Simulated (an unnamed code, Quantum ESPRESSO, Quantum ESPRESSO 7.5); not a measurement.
# Ru(0001) under a row of overlayers

Which overlayers raise and which lower the work function of Ru(0001), and does electronegativity predict it?

Program: Quantum ESPRESSO 7.5. Level of theory: plane-wave DFT, PBE, GBRV ultrasoft pseudopotentials (geometry by the unnamed code with PAW datasets; geometry under PBE). Results are calculated unless marked as measured.

**What experiment says.**

For Ru (polycrystalline sample, no single face), “Anisotropic work function of elemental crystals” (2019, arxiv:1902.07811) quotes earlier work: work function, loosely compared (polycrystalline sample, no single face) 4.7 eV.

This is a report of a sequence of runs, with most program output left out.

## (1) Starting point

The cell holds 4 atoms: 4 Ru. Cell: a = 2.700 Å, b = 2.700 Å, c = 22.415 Å, α = 90.0°, β = 90.0°, γ = 60.0°. It derives from Ru. Vacuum lies along c.

This is the clean slab. Each overlayer is one atom a surface cell, set on the fcc site and held there by symmetry.

## (2) Geometry from the unnamed code, clean face

The geometry comes first, from a plane-wave PAW code, so that the later runs on this slab share one structure.

File input.yaml:

```yaml
crystal:
  lattice:
    - [2.7, 0.0, 0.0]
    - [1.35, 2.3382685902, 0.0]
    - [0.0, 0.0, 22.4152]
  atoms:
    - { symbol: Ru, position: [0.6666666667, 0.6666666667, 0.3569006745] }
    - { symbol: Ru, position: [0.0, 0.0, 0.4523002248] }
    - { symbol: Ru, position: [0.6666666667, 0.6666666667, 0.5476997752] }
    - { symbol: Ru, position: [0.0, 0.0, 0.6430993255] }
kpoints:
  mp_grid: { grid: [12, 12, 1] }
hamiltonian:
  xc: pbe
scf:
  occupations: { method: fermi_dirac, width: 0.1 }
  convergence: { dr2_threshold: 1.0e-08 }
efield:
  axis: 3
  dipole_correction: true
  ramp_position: 0.97
  ramp_width: 0.04
relax:
  f_tol: 0.01
  constraints: [{ sites: [0, 1] }]
output:
  write_potential: true
  write_density: true
  volumetric_format: npy
```

Run with:

```bash
> dft run input.yaml --threads 4 --pin off --max-ram 8192MiB --backend cpu --events-out ev --progress --plain --runs-dir out
```

The job ended after 8.1 s (4 threads of Arm Neoverse V2, shared host; peak memory 0.38 GiB; 31 s of CPU time).

Relaxation path:

| step | energy less that of the first step (eV) | largest force component (eV/Å) |
| --- | --- | --- |
| 1 | 0.0000 | 0.5365 |
| 2 | -0.0100 | 0.2640 |
| 3 | -0.0132 | 0.0173 |
| 4 | -0.0132 | 0.0011 |

Forces are held to the 6 operations that the run works with; a distortion that breaks them can't arise in this run.

The atoms that moved most (Å):

| atom | dx | dy | dz | length |
| --- | --- | --- | --- | --- |
| Ru4 | 0.000 | 0.000 | -0.035 | 0.035 |
| Ru3 | 0.000 | 0.000 | 0.018 | 0.018 |

The relaxed structure:

```xyz
4
Lattice="2.7000 0.0000 0.0000 1.3500 2.3383 0.0000 0.0000 0.0000 22.4152" Properties=species:S:1:pos:R:3
Ru    2.7000    1.5588    8.0000
Ru    0.0000    0.0000   10.1384
Ru    2.7000    1.5588   12.2944
Ru    0.0000    0.0000   14.3803
```

The relaxation lowers the energy by 3 meV an atom. Held were the atoms numbered 1 and 2; the forces quoted are those on the free ones.

This step gave:

```
free energy                     : -23512.7310 eV
energy at zero smearing         : -23512.6525 eV
smearing term TS                : 0.1572 eV
Fermi energy                    : 5.973 eV
symmetry operations             : 6
work function of the upper face : 5.047 eV
work function of the lower face : 5.076 eV
dipole along the normal         : 0.001036 e·Å
```

## (3) SCF with pw.x, clean face

The effective screening medium with bc1 puts vacuum on both sides and removes the images along the normal. The slab must sit about z = 0, symmetry is kept, and the .esm1 file holds the planar potential.

Level of this step: plane-wave DFT, PBE, GBRV ultrasoft pseudopotentials (Quantum ESPRESSO 7.5).

File clean.esm.in:

```
&control
  prefix = 'clean.esm'
  outdir = './out'
  pseudo_dir = './pseudo'
  calculation = 'scf'
  tprnfor = .true.
/
&system
  ibrav = 0
  nat = 4
  ntyp = 1
  ecutwfc = 40
  ecutrho = 200
  occupations = 'smearing'
  smearing = 'mv'
  degauss = 0.02
  assume_isolated = 'esm'
  esm_bc = 'bc1'
/
&electrons
  conv_thr = 1e-07
  mixing_beta = 0.4
  electron_maxstep = 120
  mixing_mode = 'local-TF'
/
ATOMIC_SPECIES
  Ru  101.0700  ru_pbe_v1.2.uspp.F.UPF
CELL_PARAMETERS angstrom
  2.69999999998962 0.00000000000000 0.00000000000000
  1.34999999999481 2.33826859020899 0.00000000000000
  0.00000000000000 0.00000000000000 22.41520000000000
ATOMIC_POSITIONS crystal
  Ru  0.666666666667 0.666666666667 -0.142319924951
  Ru  0.000000000000 0.000000000000 -0.046920374651
  Ru  0.666666666667 0.666666666667 0.049266127868
  Ru  -0.000000000000 -0.000000000000 0.142319924951
K_POINTS automatic
  12 12 1 0 0 0
```

Run with:

```bash
> OMP_NUM_THREADS=1 mpirun -n 4 pw.x -nk 4 -in clean.esm.in > clean.esm.out
```

Numbers from this step:

| Quantity | Value |
| --- | --- |
| free energy | -10569.9937 eV |
| Fermi energy | -5.086 eV |
| vacuum line at the lower end of the cell, over the Fermi level | 5.097 eV |
| vacuum line at the upper end of the cell, over the Fermi level | 5.075 eV |

The potential energy, planar mean oscillates, so the rows of the table below give means over windows of 1 Å about each position, cut where the curve ends. Its maxima inside the range that stand out by 2 % of the span (Å: eV): -2.1: -1.82, 0.0: -1.90, 2.1: -2.49. Its minima: -3.1: -48.5, -1.1: -49.2, 1.1: -48.6, 3.1: -48.5.

Electrostatic potential energy of an electron; zero at the Fermi level. The potential energy, planar mean by z; means over each step:

| z (Å) | potential energy, planar mean (eV) |
| --- | --- |
| -11 | 5.10 |
| -10 | 5.10 |
| -9 | 5.10 |
| -8 | 5.10 |
| -7 | 5.09 |
| -6 | 5.03 |
| -5 | 4.24 |
| -4 | -7.16 |
| -3 | -33.0 |
| -2 | -6.12 |
| -1 | -35.6 |
| 0 | -5.27 |
| 1 | -35.1 |
| 2 | -7.51 |
| 3 | -33.1 |
| 4 | -7.20 |
| 5 | 4.21 |
| 6 | 5.01 |
| 7 | 5.07 |
| 8 | 5.07 |
| 9 | 5.07 |
| 10 | 5.07 |
| 11 | 5.07 |

The vacuum levels are read from the outermost 0.7 Å of the cell on either side.

The run needed 25 iterations to bring the estimated error under 1e-07 Ry; the largest force on any atom, held or free, is 0.49 eV/Å.

Inside the slab this potential holds the local part of the pseudopotentials, which can be repulsive at the nuclei; only its value in the vacuum has a meaning of its own.

## (4) Projected density of states, clean face

Projections on atomic orbitals tell which layers and orbitals hold the states near the zero of energy.

File clean.pdos.in:

```
&projwfc
  prefix = 'clean.esm'
  outdir = './out'
  filpdos = 'clean.pdos'
  Emin = -13.086
  Emax = -1.086
  DeltaE = 0.1
  ngauss = 0
  degauss = 0.01
/
```

Run with:

```bash
> OMP_NUM_THREADS=1 mpirun -n 4 projwfc.x -in clean.pdos.in > clean.pdos.out
```

This step gave:

| Property | Result |
| --- | --- |
| spilling of the projection | 0.0014 |

Projected DOS an atom over height of the atomic layer and energy from the Fermi level. Columns are the atomic layers from the bottom up.

Ten even steps from '0' (0.00 states/eV) to '9' (2.38 states/eV), each cell a mean:
```
7667
5445
6335
7336
5224
5435
8658
9669
6556
6776
3443
4444
4654
6665
3444
2783
1562
0120
0000
0000
0000
0000
```
Columns: height of the atomic layer (Å) from -3.19 to 3.19; rows upwards: energy from the Fermi level (eV) from -8.00 to 1.10.

The atomic orbitals miss 0.1 % of the occupied states; for empty states the projections can miss much more.

## (5) Relaxation with the unnamed code, Si overlayer

Level of this step: plane-wave DFT, PBE, unnamed-code PAW (unnamed code).

System of this step: Ru(0001), 4 layers, one monolayer of Si on fcc sites. The cell holds 5 atoms: 4 Ru and 1 Si. Its edges and angles: a = 2.700 Å, b = 2.700 Å, c = 25.415 Å, α = 90.0°, β = 90.0°, γ = 60.0°. It derives from Ru. Vacuum lies along c.

input.yaml, the sections that differ from step 2:

```yaml
crystal:
  lattice:
    - [2.7, 0.0, 0.0]
    - [1.35, 2.3382685902, 0.0]
    - [0.0, 0.0, 25.4152]
  atoms:
    - { symbol: Ru, position: [0.6666666667, 0.6666666667, 0.3265762221] }
    - { symbol: Ru, position: [0.0, 0.0, 0.4107148478] }
    - { symbol: Ru, position: [0.6666666667, 0.6666666667, 0.4948534735] }
    - { symbol: Ru, position: [0.0, 0.0, 0.5789920992] }
    - { symbol: Si, position: [0.3333333333, 0.3333333333, 0.6593871858] }
# kpoints, hamiltonian, scf, efield, relax, output: as in step 2
```

Run with:

```bash
> dft run input.yaml --threads 4 --pin off --max-ram 8192MiB --backend cpu --events-out ev --progress --plain --runs-dir out
```

Run time: 11 s. Hardware: 4 threads; peak memory 0.42 GiB.

Relaxation path:

| step | energy less that of the first step (eV) | largest force component (eV/Å) |
| --- | --- | --- |
| 1 | 0.0000 | 0.4175 |
| 2 | -0.0070 | 0.1223 |
| 3 | -0.0085 | 0.0321 |
| 4 | -0.0085 | 0.0083 |

Forces are held to the 6 operations that the run works with; a distortion that breaks them can't arise in this run.

The atoms that moved most (Å):

| atom | dx | dy | dz | length |
| --- | --- | --- | --- | --- |
| Ru4 | 0.000 | 0.000 | 0.031 | 0.031 |
| Si5 | 0.000 | 0.000 | 0.017 | 0.017 |
| Ru3 | 0.000 | 0.000 | -0.015 | 0.015 |

The relaxed structure:

```cif
data_structure
_symmetry_space_group_name_H-M 'P 1'
_symmetry_Int_Tables_number 1
_cell_length_a 2.7000
_cell_length_b 2.7000
_cell_length_c 25.4152
_cell_angle_alpha 90.000
_cell_angle_beta 90.000
_cell_angle_gamma 60.000
_cell_volume 160.45
loop_
_atom_site_label
_atom_site_type_symbol
_atom_site_fract_x
_atom_site_fract_y
_atom_site_fract_z
_atom_site_occupancy
Ru1 Ru 0.66667 0.66667 0.32658 1
Ru2 Ru 0.00000 0.00000 0.41071 1
Ru3 Ru 0.66667 0.66667 0.49426 1
Ru4 Ru 0.00000 0.00000 0.58023 1
Si5 Si 0.33333 0.33333 0.66006 1
```

The relaxation lowers the energy by 2 meV an atom. Held were the atoms numbered 1 and 2; the forces quoted are those on the free ones.

Read from the output:

| Item | Value |
| --- | --- |
| free energy | -24149.2000 eV |
| energy at zero smearing | -24149.1348 eV |
| smearing term TS | 0.1305 eV |
| Fermi energy | 6.048 eV |
| work function of the upper face | 5.021 eV |
| work function of the lower face | 5.062 eV |
| dipole along the normal | 0.001433 e·Å |

## (6) Ground state, Si overlayer

Level of this step: plane-wave DFT, PBE, GBRV ultrasoft pseudopotentials (Quantum ESPRESSO 7.5).

File Si.esm.in:

```
&control
  prefix = 'Si.esm'
  outdir = './out'
  pseudo_dir = './pseudo'
  calculation = 'scf'
  tprnfor = .true.
/
&system
  ibrav = 0
  nat = 5
  ntyp = 2
  ecutwfc = 40
  ecutrho = 200
  occupations = 'smearing'
  smearing = 'mv'
  degauss = 0.02
  assume_isolated = 'esm'
  esm_bc = 'bc1'
/
&electrons
  conv_thr = 1e-07
  mixing_beta = 0.4
  electron_maxstep = 120
  mixing_mode = 'local-TF'
/
ATOMIC_SPECIES
  Ru  101.0700  ru_pbe_v1.2.uspp.F.UPF
  Si  28.0850  si_pbe_v1.uspp.F.UPF
CELL_PARAMETERS angstrom
  2.69999999998962 0.00000000000000 0.00000000000000
  1.34999999999481 2.33826859020899 0.00000000000000
  0.00000000000000 0.00000000000000 25.41520000000000
ATOMIC_POSITIONS crystal
  Ru  0.666666666667 0.666666666667 -0.166740280199
  Ru  -0.000000000000 -0.000000000000 -0.082601654499
  Ru  0.666666666667 0.666666666667 0.000944061844
  Ru  -0.000000000000 -0.000000000000 0.086911757596
  Si  0.333333333333 0.333333333333 0.166740280199
K_POINTS automatic
  12 12 1 0 0 0
```

Run with:

```bash
> OMP_NUM_THREADS=1 mpirun -n 4 pw.x -nk 4 -in Si.esm.in > Si.esm.out
```

Numbers from this step:

* free energy: -10701.2364 eV
* Fermi energy: -5.067 eV
* vacuum line at the lower end of the cell, over the Fermi level: 5.080 eV
* vacuum line at the upper end of the cell, over the Fermi level: 5.053 eV

The potential energy, planar mean oscillates, so the rows of the table below give means over windows of 2.15 Å about each position, cut where the curve ends. Its maxima inside the range that stand out by 2 % of the span (Å: eV): -3.2: -1.84, -1.0: -2.17, 1.1: -1.53, 3.3: -2.71. Its minima: -4.3: -48.2, -2.1: -48.8, 0.0: -49.0, 2.3: -48.6, 4.2: -17.4.

Electrostatic potential energy of an electron; zero at the Fermi level. Potential energy, planar mean against z; means over each step:

| z (Å) | potential energy, planar mean (eV) |
| --- | --- |
| -11.58 | 5.08 |
| -9.43 | 5.08 |
| -7.28 | 5.00 |
| -5.12 | -12.2 |
| -2.97 | -20.3 |
| -0.82 | -20.7 |
| 1.33 | -19.3 |
| 3.48 | -13.0 |
| 5.63 | 0.886 |
| 7.78 | 5.04 |
| 9.93 | 5.05 |
| 12.08 | 5.05 |

The covered face stands at 5.05 eV against 5.07 eV when clean.

Inside the slab this potential holds the local part of the pseudopotentials, which can be repulsive at the nuclei; only its value in the vacuum has a meaning of its own.

## (7) Projected density of states, Si overlayer

File Si.pdos.in:

```
&projwfc
  prefix = 'Si.esm'
  outdir = './out'
  filpdos = 'Si.pdos'
  Emin = -13.067
  Emax = -1.067
  DeltaE = 0.1
  ngauss = 0
  degauss = 0.01
/
```

Run with:

```bash
> OMP_NUM_THREADS=1 mpirun -n 4 projwfc.x -in Si.pdos.in > Si.pdos.out
```

This step gave:

```
spilling of the projection : 0.0026
```

Projected DOS an atom over height of the atomic layer and energy from the Fermi level. Columns are the atomic layers from the bottom up.

Values in states/eV, 22 rows by 5 columns, each cell a mean:
```
1.88 1.68 1.76 1.18 0.52
1.70 1.27 1.27 1.18 0.39
1.06 0.80 0.59 0.98 0.24
1.57 0.61 0.77 1.02 0.32
1.77 0.83 1.18 1.57 0.95
1.28 0.97 1.19 1.04 0.41
1.99 1.33 1.22 1.44 0.26
2.52 1.61 1.46 1.23 0.20
1.43 1.54 1.63 1.53 0.31
1.46 1.58 1.77 1.72 0.44
0.74 0.82 0.94 1.35 0.51
1.34 1.38 1.42 1.17 0.41
1.22 1.49 1.42 1.42 0.35
1.10 1.30 0.94 1.26 0.28
0.94 1.31 1.11 1.12 0.30
0.79 1.97 1.84 1.10 0.30
0.38 1.41 1.27 0.69 0.19
0.12 0.48 0.50 0.49 0.27
0.04 0.12 0.13 0.21 0.17
0.02 0.07 0.08 0.19 0.20
0.02 0.06 0.06 0.26 0.43
0.00 0.00 0.00 0.08 0.14
```
Columns: height of the atomic layer (Å) from -4.24 to 4.24; rows upwards: energy from the Fermi level (eV) from -8.00 to 1.10.

The atomic orbitals miss 0.3 % of the occupied states; for empty states the projections can miss much more.

## (8) Geometry from the unnamed code, Sn overlayer

Level of this step: plane-wave DFT, PBE, unnamed-code PAW (unnamed code).

System of this step: Ru(0001), 4 layers, one monolayer of Sn on fcc sites. The cell holds 5 atoms: 4 Ru and 1 Sn. Cell: a = 2.700 Å, b = 2.700 Å, c = 25.415 Å, α = 90.0°, β = 90.0°, γ = 60.0°. It derives from Ru. Vacuum lies along c.

input.yaml is the input of step 5 with these lines changed:

```diff
@@ -10,3 +10,3 @@
     - { symbol: Ru, position: [0.0, 0.0, 0.5789920992] }
-    - { symbol: Si, position: [0.3333333333, 0.3333333333, 0.6593871858] }
+    - { symbol: Sn, position: [0.3333333333, 0.3333333333, 0.6728688367] }
 kpoints:
```

Run with:

```bash
> dft run input.yaml --threads 4 --pin off --max-ram 8192MiB --backend cpu --events-out ev --progress --plain --runs-dir out
```

The job ended after 17 s (4 threads; peak memory 0.45 GiB).

Relaxation path:

| step | energy less that of the first step (eV) | largest force component (eV/Å) |
| --- | --- | --- |
| 1 | 0.0000 | 0.4138 |
| 2 | 0.0025 | 0.3185 |
| 3 | -0.0102 | 0.1109 |
| 4 | -0.0108 | 0.0197 |
| 5 | -0.0110 | 0.0009 |

Relaxation step 2 was tried and not accepted.

The atoms that moved most (Å):

| atom | dx | dy | dz | length |
| --- | --- | --- | --- | --- |
| Sn5 | 0.000 | 0.000 | 0.051 | 0.051 |
| Ru4 | 0.000 | 0.000 | -0.015 | 0.015 |
| Ru3 | 0.000 | 0.000 | 0.005 | 0.005 |

The relaxed structure:

```cif
data_structure
_symmetry_space_group_name_H-M 'P 1'
_symmetry_Int_Tables_number 1
_cell_length_a 2.7000
_cell_length_b 2.7000
_cell_length_c 25.4152
_cell_angle_alpha 90.000
_cell_angle_beta 90.000
_cell_angle_gamma 60.000
_cell_volume 160.45
loop_
_atom_site_label
_atom_site_type_symbol
_atom_site_fract_x
_atom_site_fract_y
_atom_site_fract_z
_atom_site_occupancy
Ru1 Ru 0.66667 0.66667 0.32658 1
Ru2 Ru 0.00000 0.00000 0.41071 1
Ru3 Ru 0.66667 0.66667 0.49506 1
Ru4 Ru 0.00000 0.00000 0.57842 1
Sn5 Sn 0.33333 0.33333 0.67489 1
```

The relaxation lowers the energy by 2 meV an atom. Held were the atoms numbered 1 and 2; the forces quoted are those on the free ones.

Read from the output:

```
free energy                     : -29536.2695 eV
energy at zero smearing         : -29536.1932 eV
smearing term TS                : 0.1525 eV
Fermi energy                    : 7.670 eV
work function of the upper face : 3.581 eV
work function of the lower face : 5.040 eV
dipole along the normal         : 0.05088 e·Å
```

## (9) Ground state, Sn overlayer

Level of this step: plane-wave DFT, PBE, GBRV ultrasoft pseudopotentials (Quantum ESPRESSO 7.5).

File Sn.esm.in:

```
&control
  prefix = 'Sn.esm'
  outdir = './out'
  pseudo_dir = './pseudo'
  calculation = 'scf'
  tprnfor = .true.
/
&system
  ibrav = 0
  nat = 5
  ntyp = 2
  ecutwfc = 40
  ecutrho = 200
  occupations = 'smearing'
  smearing = 'mv'
  degauss = 0.02
  assume_isolated = 'esm'
  esm_bc = 'bc1'
/
&electrons
  conv_thr = 1e-07
  mixing_beta = 0.4
  electron_maxstep = 120
  mixing_mode = 'local-TF'
/
ATOMIC_SPECIES
  Ru  101.0700  ru_pbe_v1.2.uspp.F.UPF
  Sn  118.7100  sn_pbe_v1.4.uspp.F.UPF
CELL_PARAMETERS angstrom
  2.69999999998962 0.00000000000000 0.00000000000000
  1.34999999999481 2.33826859020899 0.00000000000000
  0.00000000000000 0.00000000000000 25.41520000000000
ATOMIC_POSITIONS crystal
  Ru  0.666666666667 0.666666666667 -0.174154503196
  Ru  -0.000000000000 -0.000000000000 -0.090015877496
  Ru  0.666666666667 0.666666666667 -0.005671983686
  Ru  -0.000000000000 -0.000000000000 0.077685252207
  Sn  0.333333333333 0.333333333333 0.174154503196
K_POINTS automatic
  12 12 1 0 0 0
```

Run with:

```bash
> OMP_NUM_THREADS=1 mpirun -n 4 pw.x -nk 4 -in Sn.esm.in > Sn.esm.out
```

This step gave:

* free energy: -12735.8835 eV
* Fermi energy: -4.314 eV
* vacuum line at the lower end of the cell, over the Fermi level: 5.051 eV
* vacuum line at the upper end of the cell, over the Fermi level: 3.577 eV

The potential energy, planar mean oscillates, so the rows of the table below give means over windows of 2.15 Å about each position, cut where the curve ends. Its maxima inside the range that stand out by 2 % of the span (Å: eV): -3.4: -1.84, -1.2: -2.02, 0.9: -2.14, 3.2: -1.19. Its minima: -4.4: -48.7, -2.3: -49.1, -0.1: -49.0, 1.9: -48.4, 4.4: -26.8.

Electrostatic potential energy of an electron; zero at the Fermi level. The potential energy, planar mean by z; means over each step:

| z (Å) | potential energy, planar mean (eV) |
| --- | --- |
| -11.58 | 5.05 |
| -9.43 | 5.05 |
| -7.28 | 4.92 |
| -5.12 | -15.6 |
| -2.97 | -20.3 |
| -0.82 | -20.3 |
| 1.33 | -20.4 |
| 3.48 | -12.0 |
| 5.63 | -4.96 |
| 7.78 | 3.54 |
| 9.93 | 3.58 |
| 12.08 | 3.58 |

The covered face stands at 3.58 eV against 5.07 eV when clean.

Inside the slab this potential holds the local part of the pseudopotentials, which can be repulsive at the nuclei; only its value in the vacuum has a meaning of its own.

## (10) Projections on atomic orbitals, Sn overlayer

File Sn.pdos.in:

```
&projwfc
  prefix = 'Sn.esm'
  outdir = './out'
  filpdos = 'Sn.pdos'
  Emin = -12.314
  Emax = -0.314
  DeltaE = 0.1
  ngauss = 0
  degauss = 0.01
/
```

Run with:

```bash
> OMP_NUM_THREADS=1 mpirun -n 4 projwfc.x -in Sn.pdos.in > Sn.pdos.out
```

Read from the output:

| Quantity | Value |
| --- | --- |
| spilling of the projection | 0.002 |

Projected DOS an atom over height of the atomic layer and energy from the Fermi level. Columns are the atomic layers from the bottom up.

Ten even steps from '0' (0.00 states/eV) to '9' (2.52 states/eV), each cell a mean:
```
77741
64451
44341
62240
73351
43341
75561
95550
66661
55661
34451
45441
45562
45451
44440
27741
15521
02211
00000
00000
00000
00001
```
Columns: height of the atomic layer (Å) from -4.43 to 4.43 (not evenly spaced); rows upwards: energy from the Fermi level (eV) from -8.00 to 1.20.

The atomic orbitals miss 0.2 % of the occupied states; for empty states the projections can miss much more.

(Continued in part 2 of 2.)

[Logs are printed without paths, hosts, clocks, repeated set-up lines and the standing remarks that a program may print on its own settings, such as how far it seeks lower states.]

[Hosts, paths, dates, database ids (printed as entryN), source tags and the programs' standing remarks are cut or masked in the printed files.]

[Maps of the electrostatic potential energy from the unnamed code leave out the sawtooth potential of an applied field or a dipole correction, so their vacuum need not be flat; planar profiles and work functions include it.]
